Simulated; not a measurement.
# The substitutional impurity Ba_Mg in MgF2 (P4_2/mnm) at charge 0, part 2 of 2

Wanted: the geometry of Ba_Mg at charge 0 in MgF2 (P4_2/mnm), and the states that it brings. We take a cell of 72 host atoms with 1 Mg taken out and 1 Ba put in.

Plane-wave PAW DFT, PBEsol; relaxation and single points of a defect supercell.

So far: The structure; Relaxation, PBEsol.

### Step 3. Single point on the relaxed structure

Level of this step: plane-wave PAW DFT, PBEsol; single point of a neutral defect supercell on the structure relaxed with PBEsol; PAW set soft_1.

Defect states can disperse in a cell of this size, so the energy is taken again at a 2×2×2 shifted mesh, on the relaxed structure. This run also reports how far each state near the gap is spread.

The sampling is now a 2×2×2 shifted mesh.

Input file q0.point/input.yaml:

```yaml
crystal:
  checkpoint: "../q0.relax.run"
  host: checkpoint
basis:
  ecutwfc: 420
  xc_grid: 2
hamiltonian:
  xc: pbesol
  pseudopotentials: { kind: paw, paw: { folder: soft_1 }, xc_functional: pbe }
kpoints:
  mp_grid: { grid: [2, 2, 2], shift: [0.5, 0.5, 0.5] }
scf:
  occupations: { method: fermi_dirac, width: 0.01 }
  max_iter: 100
output:
  forces: true
  eigenvalues: true
  charged_corrections:
    epsilon: [2.03, 2.03, 2.06]
    static_epsilon: [5.73, 5.73, 4.84]
    defect_position: [0.5, 0.5, 0.666667]
  eigenstates: { localisation: true }
  populations: true
  band_densities: [{ bands: [v1, v1] }, { bands: [c1, c1] }]
  write_density: true
  write_potential: true
  volumetric_format: npy
  elf: true
checkpoint:
  read: "../q0.relax.run"
  write: "../q0.point.run"
  compress: false
  write_wavefunctions: false
  write_every: 100000
```

On the command line:

```
$ dft run input.yaml --threads 4 --pin off --max-ram 7536MiB --backend cpu --events-out ev --progress --plain --runs-dir out
```

Numbers of over 12 decimals in the logs are rounded to 6 here.

Log:

```text
[...]
crystal.checkpoint: the structure is that of <dir>, a `relax` run, at its step 7: its result, under pbesol at a charge of 0 e; 72 atoms read, 0 with a starting moment; crystal.structure_sha256 for this input is
[...]
Crystal: 72 atoms, lattice volume = 791.292 Å³
Basis set: ecut = 420 eV, 15483 PW (Γ), exchange–correlation on 128×128×128 points (8 copies of the dense FFT grid, shifted against one another)
Bands: 360, of which v1, the nominal top of the filled ones, is band 288 counted from 1 (287 counted from 0)
Symmetry: 1 space group operations
[...]
k-points: 4 of 8 (time reversal used)
[...]
SCF iter   1: F=—  HF=-88380.042677 eV  |F-HF|=—  |Δ(HF+E_count)|=         —  Δρ=2.24e-5  dr2=6.56e-7  ethr=2.22e-7  ⟨swp⟩=10.5  Hψ=10672  notcnv=0
eigensolver tolerance schedule: the retry pair's looser diagonalisation over-reported the residual by 1947.62 of it (diagonalisation noise at 0.16 of the residual, at the tolerance the schedule requests for it); [...]
[...]
SCF iter   2: F=—  HF=-88380.044664 eV  |F-HF|=—  |Δ(HF+E_count)|=   1.99e-3  Δρ=1.13e-5  dr2=1.67e-7  ethr=1.14e-10  ⟨swp⟩=3.2  Hψ=3219  notcnv=0
SCF iter   3: F=-88380.044665 eV  HF=-88380.044665 eV  |F-HF|=4.38e-9  |Δ(HF+E_count)|=   4.50e-7  Δρ=2.48e-6  dr2=1.78e-8  ethr=1.74e-11  ⟨swp⟩=12.2  Hψ=10218  notcnv=0
SCF 1 converged in 3 iterations: F = -88380.044665 eV  dr2 = 1.78e-8
[...]
SCF converged after 3 iterations
Free energy (F): -88380.044665 eV
[...]
Internal energy: -88380.044665 eV  (E = F + TS)
E sigma→0 (E₀):  -88380.044665 eV
Fermi energy:    6.456858 eV
[...]
--- Forces (eV/Å), atoms counted from 1 ---
  atom   1  Mg    -0.00093507    -0.00090173     0.00019580
  atom   2  Mg    -0.00220952     0.00209924    -0.00794989
  [... 12 atoms left out ...]
  atom  15  F      0.00352514     0.01273615    -0.00014689
  [... 12 atoms left out ...]
  atom  28  F      0.00069718    -0.00059206    -0.01011937
  [... 4 atoms left out ...]
  atom  33  F     -0.00098732     0.00060648    -0.00000034
  atom  34  F      0.00005026    -0.00092911     0.01044031
  [... 13 atoms left out ...]
  atom  48  F     -0.01161586     0.01190796     0.00141853
  [... 5 atoms left out ...]
  atom  54  F     -0.01198274     0.01138485    -0.00152015
  [... 1 atom left out ...]
  atom  56  Mg     0.01014097    -0.00988089     0.00013317
  [... 5 atoms left out ...]
  atom  62  Mg     0.01047176    -0.00979865     0.00039438
  [... 5 atoms left out ...]
  atom  68  Ba     0.01220791    -0.01273611     0.00002405
  [... 2 atoms left out ...]
  atom  71  F     -0.01315700    -0.00304192     0.00003394
  [... 1 atom left out ...]
  max |Σ_I F_I| component: 1.63e-5 eV/Å
--- Band table (eV) ---
[...]
[... further k-points left out ...]
--- Löwdin populations: 72 sites ---
  site symbol       q [e]
     0     Mg      8.3446
     1     Mg      8.3440
  [... 12 atoms left out ...]
    14      F      7.7814
  [... 12 atoms left out ...]
    27      F      7.7799
  [... 4 atoms left out ...]
    32      F      7.7688
    33      F      7.7800
  [... 13 atoms left out ...]
    47      F      7.7816
  [... 5 atoms left out ...]
    53      F      7.7816
  [... 1 atom left out ...]
    55     Mg      8.3508
  [... 5 atoms left out ...]
    61     Mg      8.3508
  [... 5 atoms left out ...]
    67     Ba      8.1715
  [... 2 atoms left out ...]
    70      F      7.7814
  [... 1 atom left out ...]
  spilling = 0.004548 (of n_electrons = 576.000000)
--- Band densities, each state counted as filled ---
  window                                       electrons  max residual (eV)  cut levels
  bands: [v1, v1]                               2.000000             1.5e-9           0
  bands: [c1, c1]                               2.000000             2.6e-4           0
```

Elapsed: 66 s, on 4 threads of Arm Neoverse V2, shared host; peak memory 4.9 GiB; 4.3 min of CPU time.

Reading the cycles: dr2 is the Hartree energy of the density residual (eV), the measure of convergence; HF is the Harris–Foulkes estimate of the energy, which meets the free energy F at convergence.

Under PBEsol at a 2×2×2 shifted mesh the largest force component on this structure is 0.01 eV/Å.

From eigenstates.tsv, first k-point; energies on the run's zero. The participation number counts the atoms that a state is spread over, of 72; bands count from 0.

```
spin  band  energy (eV)  occupation  participation  largest share on  share
both   282        2.369        2.00           22.4               F48   0.10
both   283        2.402        2.00           21.5               F28   0.08
both   284        2.422        2.00           17.6               F48   0.12
both   285        2.535        2.00           13.5               F71   0.16
both   286        2.583        2.00           26.5               F24   0.07
both   287        2.755        2.00            7.7               F28   0.22
both   288       10.155        0.00           68.9               F33   0.02
both   289       11.310        0.00           49.9               F33   0.05
both   290       11.368        0.00           54.7                F3   0.03
both   291       11.491        0.00           56.1               F11   0.03
both   292       12.037        0.00            7.5              Ba68   0.33
```

Under PBEsol at the first k-point of a 2×2×2 shifted mesh, the highest filled state is spread over 8 of 72 atoms, and the lowest empty one, 7.40 eV above it, is spread over 69 of 72 atoms.

Löwdin populations of the atoms near the centre, and their excess over far atoms of the same element, which can also hold differences between inequivalent host sites (the log counts sites from 0):

```
atom  distance from the centre (Å)  electrons  excess
Ba68                          0.40      8.172       -
 F48                          2.24      7.782   0.005
 F54                          2.24      7.782   0.005
 F71                          2.29      7.781   0.005
 F15                          2.31      7.781   0.005
 F28                          2.59      7.780   0.003
 F34                          2.59      7.780   0.003
Mg62                          3.16      8.351   0.006
```

Smooth density of the highest filled band in the ab plane at fractional z = 0.667, through the centre, with atoms of Mg and F and Ba within 0.45 Å of it.

Values in units of 1e-3 Å⁻³, 13 rows by 16 columns, each cell a mean:
```
 0.0  0.0  0.0  0.0  0.0  0.0  0.0  0.0  0.0  0.0  0.0  0.0  0.0  0.0  0.0  0.0
 0.0  0.0  0.0  0.0  0.0  1.0  0.4  0.0  0.0  0.0  0.0  0.0  0.0  0.2  0.1  0.0
 0.0  0.0  0.0  0.0  0.0  1.2  0.5  0.0  0.0  0.0  0.0  0.0  0.0  0.1  0.0  0.0
 0.0  0.0  0.1  0.1  0.0  0.0  0.0  0.0  0.0  0.0  0.2  0.6  0.0  0.0  0.0  0.0
 0.0  0.1  2.1  0.8  0.0  0.1  0.0  0.9  0.8  0.1  1.0  3.9  0.1  0.0  0.0  0.0
 0.0  0.0  0.1  0.0  0.0  0.2  1.6  5.5  5.4  0.8  0.0  0.1  0.0  0.0  0.0  0.0
 0.0  0.0  0.0  0.0  0.0  0.3  3.1  6.9  4.1  0.4  0.0  0.0  0.0  0.0  0.0  0.0
 0.0  0.0  0.0  0.0  0.0  0.0  0.3  0.9  0.3 -0.1 -0.1  0.0  0.0  0.0  0.0  0.0
 0.0  0.0  0.0  0.0  0.2  3.4  0.5  0.0  0.0  0.0  0.0  0.0  0.0  0.1  0.0  0.0
 0.0  0.0  0.0  0.0  0.1  1.4  0.3  0.0  0.0  0.0  0.0  0.0  0.0  0.0  0.0  0.0
 0.0  0.0  0.2  0.0  0.0  0.0  0.0  0.0  0.0  0.0  0.1  0.0  0.0  0.0  0.0  0.0
 0.0  0.0  0.1  0.0  0.0  0.0  0.0  0.0  0.0  0.0  0.1  0.0  0.0  0.0  0.0  0.0
 0.0  0.0  0.0  0.0  0.0  0.0  0.0  0.0  0.0  0.0  0.0  0.0  0.0  0.0  0.0  0.0
```
Columns run along a (9.3 Å), rows up along b (9.3 Å). Atoms in or near the plane, at fractional coordinates: Mg at (0.99, 0.01), F at (0.34, 0.31), F at (0.14, 0.15), Mg at (0.00, 0.50), F at (0.35, 0.83), F at (0.16, 0.65), Mg at (0.50, 0.00), F at (0.85, 0.35), F at (0.65, 0.15), Ba at (0.47, 0.53), F at (0.85, 0.86), F at (0.69, 0.66).

Smooth density of the lowest empty band in the ab plane at fractional z = 0.667, through the centre, with atoms of Mg and F and Ba within 0.45 Å of it.

Values in units of 1e-2 Å⁻³, 13 rows by 16 columns, each cell a mean:
```
0.3 0.4 0.5 0.5 0.4 0.2 0.3 0.3 0.3 0.5 0.5 0.4 0.2 0.1 0.1 0.1
0.4 0.5 0.6 0.5 0.2 1.5 0.7 0.3 0.5 0.5 0.4 0.3 0.1 1.6 1.0 0.2
0.5 0.5 0.5 0.4 0.2 1.3 0.6 0.2 0.4 0.4 0.3 0.2 0.1 0.4 0.3 0.2
0.4 0.2 0.4 0.2 0.2 0.2 0.2 0.3 0.3 0.2 0.2 0.5 0.1 0.2 0.3 0.4
0.4 0.2 2.5 0.9 0.2 0.3 0.1 0.1 0.1 0.0 0.5 1.2 0.1 0.2 0.4 0.5
0.3 0.2 0.2 0.2 0.3 0.2 0.2 0.3 0.2 0.0 0.0 0.1 0.2 0.3 0.4 0.4
0.4 0.4 0.5 0.4 0.4 0.2 0.1 0.2 0.2 0.1 0.2 0.2 0.2 0.3 0.4 0.3
0.4 0.5 0.5 0.4 0.2 0.1 0.0 0.1 0.1 0.2 0.3 0.3 0.1 0.4 0.2 0.3
0.4 0.4 0.4 0.2 0.2 1.2 0.2 0.1 0.2 0.3 0.3 0.3 0.1 1.9 0.9 0.2
0.3 0.2 0.2 0.1 0.1 0.7 0.1 0.2 0.2 0.2 0.2 0.2 0.2 0.2 0.1 0.3
0.2 0.3 1.2 0.2 0.1 0.1 0.2 0.3 0.2 0.2 1.4 0.4 0.2 0.4 0.4 0.4
0.2 0.3 1.2 0.2 0.3 0.3 0.4 0.4 0.3 0.2 1.1 0.3 0.3 0.4 0.5 0.4
0.2 0.2 0.2 0.3 0.4 0.5 0.5 0.3 0.3 0.3 0.3 0.3 0.3 0.4 0.4 0.3
```
Columns run along a (9.3 Å), rows up along b (9.3 Å). Atoms in or near the plane, at fractional coordinates: Mg at (0.99, 0.01), F at (0.34, 0.31), F at (0.14, 0.15), Mg at (0.00, 0.50), F at (0.35, 0.83), F at (0.16, 0.65), Mg at (0.50, 0.00), F at (0.85, 0.35), F at (0.65, 0.15), Ba at (0.47, 0.53), F at (0.85, 0.86), F at (0.69, 0.66).

Valence density in the ab plane at fractional z = 0.667, through the centre, with atoms of Mg and F and Ba within 0.45 Å of it. It is the smooth field of the valence electrons, not physical close to the nuclei.

Ten steps, logarithmic in the rise over the least value, from '_' (0 e/Å³) to '@' (22 e/Å³), each cell a mean:
```
%%++__________________--%%@@##..__________......==##
::..__________..::::::..--==::__________..--==--::::
______________::++**++::..____________..--##%%**--..
____________..==##%%##--..____________..==##%%##--..
____________..--**##**--..____________..::++**==::__
______..........--==--..________....::....::::..____
____..--==--::........__________::++++==..__________
__..--**##**--..______......__..==##%%**::__________
__..--##%%##==..__..::------::::==##%%**::__________
....::++**++::..__::--======--::--==++--..__________
**==..::::::..__..::==------==::........________..++
@@##::__________..::==--::--==::________________==%%
@@**::____________::--======--..____________....--%%
==::____________....::------::__________..--==--::--
______________::--==--......__________..--**##++::..
____________..==####++::______________..==##%%**--..
____________::++%%%%**::______________..--****++::__
______........--****==..________..........::--::____
__..::====::....::::..________::====--..____________
__::++####==::______________..==##%%**::____________
__::**%%%%++::______________..==##%%**::____________
..::==**++--..____________....--++++==..__________..
##==::::::..__________..++**==..::::..__________--##
@@**..________________==%%@@##..______________..++@@
```
Columns run along a (9.3 Å), rows up along b (9.3 Å). Atoms in or near the plane, at fractional coordinates: Mg at (0.99, 0.01), F at (0.34, 0.31), F at (0.14, 0.15), Mg at (0.00, 0.50), F at (0.35, 0.83), F at (0.16, 0.65), Mg at (0.50, 0.00), F at (0.85, 0.35), F at (0.65, 0.15), Ba at (0.47, 0.53), F at (0.85, 0.86), F at (0.69, 0.66).

From the caveats of place-levels on the PBEsol run of this state at a 2×2×2 shifted mesh, each cut to its opening words:

- charge 0: its alignment with the host at atomic sites is doubtful: the mean over the far sites moves by +0.0794 eV from their farther parts to their nearer, more than [...]
- charge 0: its displacements don't fall off away from the defect: farther atoms stand 0.039 Å off the host's places

### Step 4. Results

```
charge                                                                 : 0
total moment                                                           : none, the run has no spin polarisation
energy gained in the first finished relaxation of this state as set up : 9.99 eV, from the randomly displaced start
largest displacement from the ideal sites                              : 0.60 Å
neighbours of Ba68                                                     : F 2.37, F 2.37, F 2.37, F 2.37, F 2.51, F 2.51 Å
move of Ba68 off its site                                              : 0.41 Å
highest filled state at the first k-point                              : spread over 8 of 72 atoms
lowest empty state at the first k-point                                : 7.40 eV above it, spread over 69 of 72 atoms
```

**Reading.** At charge 0 the cell relaxes by 9.99 eV from its start (a figure that depends in part on that start) in its first finished relaxation; after the last one (PBEsol) atoms stand up to 0.60 Å from the ideal sites; at the first k-point the highest filled state is spread over 8 of 72 atoms and the lowest empty one lies 7.40 eV above it. place-levels (PBEsol) holds charge 0 at 0 μB, and puts (+1/0) at 0.00 eV (with band filling) and (0/−1) at 6.94 eV (with band filling) above the valence top, with a gap of 6.89 eV. The energy fell by 9.989 eV from the randomly displaced start; against the sites as typed, F28 ends farthest off, by 0.60 Å, once the mean shift is taken out. Keep in mind: PBEsol makes the gap too small and tends to spread out bound carriers; spin–orbit coupling, which can matter with heavy atoms, is left out.

[Logs are printed without paths, hosts, clocks, repeated set-up lines and the standing remarks that a program may print on its own settings, such as how far it seeks lower states.]

[Hosts, paths, dates, database ids (printed as entryN), source tags and the programs' standing remarks are cut or masked in the printed files.]

[A defect's name tells the site on which it was built; relaxed atoms can leave that site.]

[For some hosts the program warned that the k-mesh of the response run may be too coarse for force constants and the static dielectric constant; such warnings are not shown here.]
